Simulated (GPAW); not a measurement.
# Bilayer T-MgI2: surface electronic structure

How far below the vacuum do the levels of bilayer T-MgI2 lie, and where along the normal do they sit? Spin–orbit coupling is left out of the bands unless a step names it.

Program: GPAW 26.7.0. Level of theory: DFT, PBEsol, PAW datasets of GPAW, plane waves, scalar-relativistic. Results are calculated unless marked as measured.

The database entry behind the starting cell has ideal inner coordinates that were not refined, so it need not match the best structure at ambient conditions.

### 1. Set-up

It takes space group P-3m1 (No. 164, trigonal). Conventional cell: a = 4.140 Å, b = 4.140 Å, c = 6.880 Å, α = 90.00°, β = 90.00°, γ = 120.00°. Nearest to I lie 3 Mg at 2.94 Å. Mg has 6 I at 2.94 Å nearest. Farther neighbours and most contacts between anions are not listed.

Structure file:

```xyz
3
Lattice="4.1400 0.0000 0.0000 -2.0700 3.5853 0.0000 0.0000 0.0000 6.8800" Properties=species:S:1:pos:R:3 pbc="T T T"
I     2.0700    1.1951    5.1600
I     0.0000    2.3902    1.7200
Mg    0.0000    0.0000    0.0000
```

### 2. The crystal that the slab is cut from

The crystal itself, as given and without relaxation, is the reference for what the surface changes.

run.py

```python
import json
import numpy as np
from ase import Atoms
from ase.parallel import paropen
from gpaw import GPAW, PW, FermiDirac, Mixer, MixerDif, setup_paths

setup_paths.insert(0, '.')
atoms = Atoms(['I', 'I', 'Mg'],
              cell=[[4.14, 0.0, 0.0], [-2.07, 3.585345, 0.0], [0.0, 0.0, 6.88]],
              scaled_positions=[[0.666667, 0.333333, 0.75], [0.333333, 0.666667, 0.25], [0.0, 0.0, 0.0]],
              pbc=(True, True, True))
params = dict(mode=PW(420),
              xc='PBEsol',
              kpts={'size': (12, 12, 4), 'gamma': True},
              occupations=FermiDirac(0.02),
              nbands=-12,
              maxiter=200,
              txt='gs.txt')
atoms.calc = calc = GPAW(**params)
atoms.get_potential_energy()
ef = calc.get_fermi_level()
nk, ns = len(calc.get_ibz_k_points()), calc.get_number_of_spins()
out = dict(free=atoms.get_potential_energy(force_consistent=True), ef=ef, nel=calc.get_number_of_electrons(), cell=atoms.cell[:], frac=atoms.get_scaled_positions(wrap=False),
           eig=[[calc.get_eigenvalues(k, s) for k in range(nk)] for s in range(ns)], forces=atoms.get_forces(apply_constraint=False))
out['site_potential'] = calc.get_atomic_electrostatic_potentials()
dense = calc.fixed_density(kpts={'size': (12, 12, 6), 'gamma': True}, txt='dos.txt')
out['eig_dense'] = [[dense.get_eigenvalues(k, s) for k in range(len(dense.get_ibz_k_points()))] for s in range(ns)]
dos = dense.dos(shift_fermi_level=False)
e = ef + np.arange(-30, 12, 0.05)
out['e'], out['dos'] = e - ef, dos.raw_dos(e, width=0.1)
with paropen('out.json', 'w') as f:
    json.dump(out, f, default=lambda a: a.tolist())
```

Run with:

```bash
$ gpaw-setup -f PBEsol I > setup.log
$ gpaw-setup -f PBEsol Mg > setup.log
$ OMP_NUM_THREADS=1 mpirun -n 4 gpaw python run.py > run.log
```

Numbers of over 12 decimals in the logs are rounded to 6 here.

Output:

```text
__  _  _
 | _ |_)|_||  |
 |__||  | ||/\| - 26.7.0

units:  Angstrom and eV
cores:  4
OpenMP: True

Versions:

Paths:

Git-hashes:

OMP_NUM_THREADS: 1

Environment variables:
  GPAW_CPUPY:          False
  GPAW_DEBUG:          False
  GPAW_MPI_BACKEND:    cgpaw
  GPAW_MPI_OPTIONS:    None
  GPAW_NO_C_EXTENSION: False
  GPAW_NO_GPU_MPI:     False
  GPAW_TRACE:          False
  GPAW_USE_GPUS:       False

Input parameters:
  mode=PW(ecut=420.0),
  kpts=MonkhorstPack(size=(12, 12, 4), gamma=True),
  maxiter=200,
  nbands=-12,
  occupations=Occupations(name='fermi-dirac', width=0.02, fixmagmom=False),
  xc=XC(name='PBEsol')

Diagonalizing LCAO Hamiltonian
Converting LCAO to pw mode

             I

         I

       Mg

Atoms  # Å, Bohr magnetons
|   | symbol |         x |        y |        z |    initial magnetic moments |
|---|--------|-----------|----------|----------|-----------------------------|
| 0 |      I |  2.070002 | 1.195114 | 5.160000 | ( 0.0000,  0.0000,  0.0000) |
| 1 |      I | -0.000002 | 2.390231 | 1.720000 | ( 0.0000,  0.0000,  0.0000) |
| 2 |     Mg |  0.000000 | 0.000000 | 0.000000 | ( 0.0000,  0.0000,  0.0000) |

Unit cell  # Å
| periodic |         x |        y |        z |  lengths |     angles |
|----------|-----------|----------|----------|----------|------------|
|      yes |  4.140000 | 0.000000 | 0.000000 | 4.140000 |  90.000000 |
|      yes | -2.070000 | 3.585345 | 0.000000 | 4.140000 |  90.000000 |
|      yes |  0.000000 | 0.000000 | 6.880000 | 6.880000 | 120.000001 |

Number of symmetries: 2
Symmetry operations  # r_c * U_cc + t_c -> r_c
|   | kind |            matrix            |
|---|------|------------------------------|
| 0 |  E   |  1, 0, 0,  0, 1, 0,  0, 0, 1 |
| 1 |  i   | -1, 0, 0,  0,-1, 0,  0, 0,-1 |

BZ-sampling:
  Number of BZ points: 576
  Number of IBZ points: 292

  Monkhorst-Pack size: [12, 12, 4]
  Monkhorst-Pack shift: [0.041667, 0.041667, 0.125]

K-points  # in reciprocal-cell coordinates
|     |                                coordinates |     weight |
|-----|--------------------------------------------|------------|
|   0 | ( -0.00000000,  -0.00000000,   0.00000000) | 0.00173611 |
|   1 | ( -0.00000000,  -0.00000000,   0.25000000) | 0.00347222 |
|   2 | ( -0.00000000,  -0.00000000,   0.50000000) | 0.00173611 |
|   3 | ( -0.00000000,   0.08333333,  -0.25000000) | 0.00347222 |
|   4 | ( -0.00000000,   0.08333333,   0.00000000) | 0.00347222 |
|   5 | ( -0.00000000,   0.08333333,   0.25000000) | 0.00347222 |
|   6 | ( -0.00000000,   0.08333333,   0.50000000) | 0.00347222 |
|   7 | ( -0.00000000,   0.16666667,  -0.25000000) | 0.00347222 |
|   8 | ( -0.00000000,   0.16666667,   0.00000000) | 0.00347222 |
|   9 | ( -0.00000000,   0.16666667,   0.25000000) | 0.00347222 |
| ... |                                            |            |
| 291 | (  0.50000000,   0.50000000,   0.50000000) | 0.00173611 |

Plane wave coefficients: 2014
Cutoff: 420.0 eV

Spin-components: 1 (collinear spins)
Bands:           24
Projectors:      15
Spin-degeneracy: 2
Datatype:        complex128

  Storage: CPU
  Wave functions: 221_901_312 bytes (55_475_328 per core)
  Projectors: 203_409_536 bytes (50_852_384 per core)

Parallelization:
  kpt:    4
  domain: 1
  band:   1

Density:
  Valence electrons: 24.0
  Components: 1
  Grid points: [20 20 35]
  Charge: 0.0  # |e|

Potential:
  Grid points: [20 20 35]

species:
  I:
    name:    Iodine
    Z:       53.0
    valence: 7
    core:    46
    charge:  0.0  # [|e|]
    compensation charges:
      type: gauss
      rc: 0.37  # [Å]
      lmax: 2
    cutoffs:
      filter: 2.06  # [Å]
      core: 2.90  # [Å]
    projectors
    | kind |    occ | energy [eV] | rcut [Å] |
    |------|--------|-------------|----------|
    |   5s |  2.000 |     -17.423 |    1.164 |
    |   5p |  5.000 |      -7.100 |    1.164 |
    |    s |        |       9.788 |    1.164 |
    |    p |        |      20.112 |    1.164 |
    |    d |        |       0.000 |    1.164 |

    Using partial waves for I as LCAO basis

  Mg:
    name:    Magnesium
    Z:       12.0
    valence: 10
    core:    2
    charge:  0.0  # [|e|]
    compensation charges:
      type: gauss
      rc: 0.33  # [Å]
      lmax: 2
    cutoffs:
      filter: 1.86  # [Å]
      core: 0.54  # [Å]
    projectors
    | kind |    occ | energy [eV] | rcut [Å] |
    |------|--------|-------------|----------|
    |   2s |  2.000 |     -79.588 |    1.090 |
    |   3s |  2.000 |      -4.679 |    1.090 |
    |   2p |  6.000 |     -46.550 |    1.085 |
    |   3p |  0.000 |      -1.306 |    1.085 |
    |    d |        |       0.000 |    1.037 |

    Using partial waves for Mg as LCAO basis

Reference energy: -392357.685898  # eV

eigensolver:
  PPCG
  Converge bands: occupied
  niter=2

density mixing:
  MSR1-Mixer
  Pratt-step length: 0.05
  Maximum mixing coefficient: 0.75
  Old densities: 10
  SVD Regularization: 0.005
  Good broyden scale: 1.0
  Trust region scale: 1.0
  Backstep threshold: 4.0
  History deletion threshold: 6.0
  Fourier metric: weight=20.0, sigma=0.015

occupation numbers:
  Fermi-Dirac:
    width: 0.0200  # eV

poisson solver:
  ecut: 3360.0  # eV

xc functional:
  name: PBEsol with 2 nearest neighbor stencil

Initialization done in: 1.468 s

convergence criteria:
- Maximum [total energy] change in last 3 cyles: 0.0005 eV / valence electron
- Maximum integral of absolute [dens]ity change: 0.0001 electrons / valence electron
- Maximum integral of absolute [eigenst]ate change: 4e-08 eV^2 / valence electron
maximum number of iterations: 200

SCF iterations
|iter     |     time |      energy | eigst |  dens |
|---------|----------|-------------|-------|-------|
|iter:   1|       0s |   -8.559019 | -0.54 |       |
|iter:   2|       2s |   -8.538062 | -2.45 | -1.40 |
|iter:   3|       4s |   -8.449594 | -2.28 | -1.43 |
|iter:   4|       5s |   -8.448315 | -3.21 | -2.01 |
|iter:   5|       7s |   -8.446656c| -4.37 | -2.41 |
|iter:   6|       8s |   -8.446764c| -5.52 | -2.82 |
|iter:   7|      10s |   -8.446769c| -6.81 | -3.53 |
|iter:   8|      12s |   -8.446770c| -7.80c| -4.17c|

Converged in 8 steps
SCF loop duration: 12.948 s (1.619 s/step)
Energy contributions relative to reference atoms: (reference = -392357.685898)

Energy contributions:
  Kinetic:           9.364736
  Coulomb:          -8.531785
  Zero:             -0.070394
  External:          0.000000
  Xc:               -9.209327
  Entropy:           0.000000
  Spinorbit:         0.000000
  ----------------------------
  Free energy:      -8.446770
  Extrapolated:     -8.446770

dipole moment: (-2.971675, -5.147092, -9.876872)  # |e|*Ang

Fermi level: 4.288
Eigenvalues  # (at kpt = [-0.000, -0.000, 0.000])
| band index |      eig [eV] | occ [0-2] |
|------------|---------------|-----------|
|          0 |       -72.661 |     2.000 |
|        ... |               |           |
|          4 |        -9.672 |     2.000 |
|          5 |        -8.990 |     2.000 |
|          6 |        -1.241 |     2.000 |
|          7 |         2.011 |     2.000 |
|          8 |         2.011 |     2.000 |
|          9 |         2.358 |     2.000 |
|         10 |         2.379 |     2.000 |
|         11 |         2.379 |     2.000 |
|         12 |         5.914 |     0.000 |
|         13 |         7.129 |     0.000 |
|         14 |         9.186 |     0.000 |
|         15 |         9.186 |     0.000 |
|         16 |         9.786 |     0.000 |
|         17 |        10.636 |     0.000 |
|         18 |        10.636 |     0.000 |
|         19 |        11.914 |     0.000 |
|        ... |               |           |
|         23 |        13.334 |     0.000 |

Gap: 3.457 eV
Transition (v -> c):
  (s=0, k=0, n=11, [-0.00, -0.00, 0.00]) -> (s=0, k=25, n=12, [-0.00, 0.50, 0.50])
Direct/indirect transitions are different
Direct gap: 3.535 eV
Transition at: (s=0, k=0, n=11, [-0.00, -0.00, 0.00])

Forces  # eV/Ang
|        x |        y |        z |
|----------|----------|----------|
| -0.00000 |  0.00000 |  0.29055 |  # I    0
|  0.00000 | -0.00000 | -0.29055 |  # I    1
|  0.00000 |  0.00000 |  0.00000 |  # Mg   2

Force computation time: 0.104  # s
```

Wall time 29 s (4 MPI ranks of AMD EPYC 9R45, shared host).

This step gave:

| Item | Value |
| --- | --- |
| free energy | -8.447 eV |
| Fermi energy | 4.288 eV |
| gap from the DOS mesh | 3.427 eV |

The DOS has structure finer than the step of the table below, so its rows give means over 0.5 eV, whole bins alone (the curve runs from -13.2 to 7.96 eV). Peaks (eV: height): -11.24: 9.18, -3.24: 3.91, -0.54: 6.85, 4.06: 2.11, 6.36: 3.38, 7.06: 4.97.

Table of DOS by E, zero at the valence-band maximum; means over each step:

```
E (eV)  DOS (states/eV/cell)
 -12.5                9.0e-5
 -12.0                 0.682
 -11.5                  4.34
 -11.0                  2.98
 -10.5                1.0e-5
 -10.0                     0
  -9.5                     0
  -9.0                     0
  -8.5                     0
  -8.0                     0
  -7.5                     0
  -7.0                     0
  -6.5                     0
  -6.0                     0
  -5.5                     0
  -5.0                     0
  -4.5                     0
  -4.0               0.00975
  -3.5                  2.00
  -3.0                  3.22
  -2.5                  1.93
  -2.0                  2.60
  -1.5                  3.35
  -1.0                  4.41
  -0.5                  5.43
   0.0                  1.05
   0.5                1.5e-4
   1.0                     0
   1.5                     0
   2.0                     0
   2.5                     0
   3.0                8.1e-4
   3.5                 0.541
   4.0                  1.65
   4.5                  1.63
   5.0                  1.06
   5.5                  2.21
   6.0                  3.09
   6.5                  2.85
   7.0                  4.44
   7.5                  3.12
```

(Continued in part 2 of 4.)

[Logs are printed without paths, hosts, clocks, repeated set-up lines and the standing remarks that a program may print on its own settings, such as how far it seeks lower states.]

[Hosts, paths, dates, database ids (printed as entryN), source tags and the programs' standing remarks are cut or masked in the printed files.]

[Maps of the electrostatic potential energy from the unnamed code leave out the sawtooth potential of an applied field or a dipole correction, so their vacuum need not be flat; work functions include it.]
